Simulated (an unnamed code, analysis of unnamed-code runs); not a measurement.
Entries from a set of simulations; values are calculated unless marked as measured.

**Can an added electron hop between V atoms in VClO (Pmmn)?**

The cell holds 48 atoms: 16 V, 16 Cl and 16 O. Its edges and angles: a = 10.077 Å, b = 10.077 Å, c = 8.349 Å, α = 90.0°, β = 90.0°, γ = 82.7°. It derives from VClO (space group Pmmn). Nearest the centre at fractional (0.250, 0.750, 0.110): O22 at 1.29 Å, V14 at 1.66 Å, V13 at 1.66 Å, Cl20 at 1.77 Å, O24 at 2.59 Å, O47 at 2.59 Å, V15 at 2.62 Å, V16 at 2.62 Å. The cell carries charge −1.

| Property | Result |
| --- | --- |
| method | plane-wave PAW DFT, PBEsol+U; relaxation of all atoms of a supercell at fixed charge in a uniform background; PAW set soft_1 (and 3 further levels or steps) |
| program | unnamed code and analysis of the unnamed code runs 0.2.0 |
| settings of one run | cutoff 420 eV, 1×1×1 k-mesh, smearing width 0.01 eV, sites (13, 12), host order antiferromagnetic in the unit cell, high spin, PAW set soft 1, cell from the host's, relaxed in a run of its own, Hubbard terms V d U_eff 5 eV |
| cost | 14 runs, 7.7 min in all on 4 threads of Arm Neoverse V2, shared host (the runs of this entry) |
| notes | In doubt: warnings of the run leave room for a lower electronic state (unnamed code), so energies may not be the lowest and differences between runs may mislead. The cell carries charge −1 in a uniform background. The run is spin-polarised, with a total moment of 1.00 μB a cell (absolute 34.71). One k-point samples the zone, so gaps and level spacings can miss the band edges. A straight line need not be the lowest path, so the true barrier at this U can be lower, or higher if the ends can still break their symmetry. The magnetic order was assumed and need not be the ground state. The total moment is locked, so a carrier of the other spin direction was not tried. Keep in mind: sampling at the zone centre alone can move energies of charged and open-shell states by tenths of an eV or more in cells of this size; the images are only 8.3 Å apart; gap and trapping depend on the U chosen (V d 5.0 eV). |
| barrier forward | 0.22 eV |
| barrier backward | 0.22 eV |
| distance of the two sites without the carrier | 3.33 Å |
| carrier at the midpoint | on one site |

On this line the electron must cross 0.22 eV to hop 3.33 Å; both ends have the same energy within 0.005 eV. At the midpoint the lowest state found keeps the carrier on one site, so the two localised curves cross in a cusp. This suggests weak coupling and a hop slower than the barrier alone implies, though U itself penalises the shared state.

[Hosts, paths, dates, database ids (printed as entryN), source tags and the programs' standing remarks are cut or masked in the printed files.]
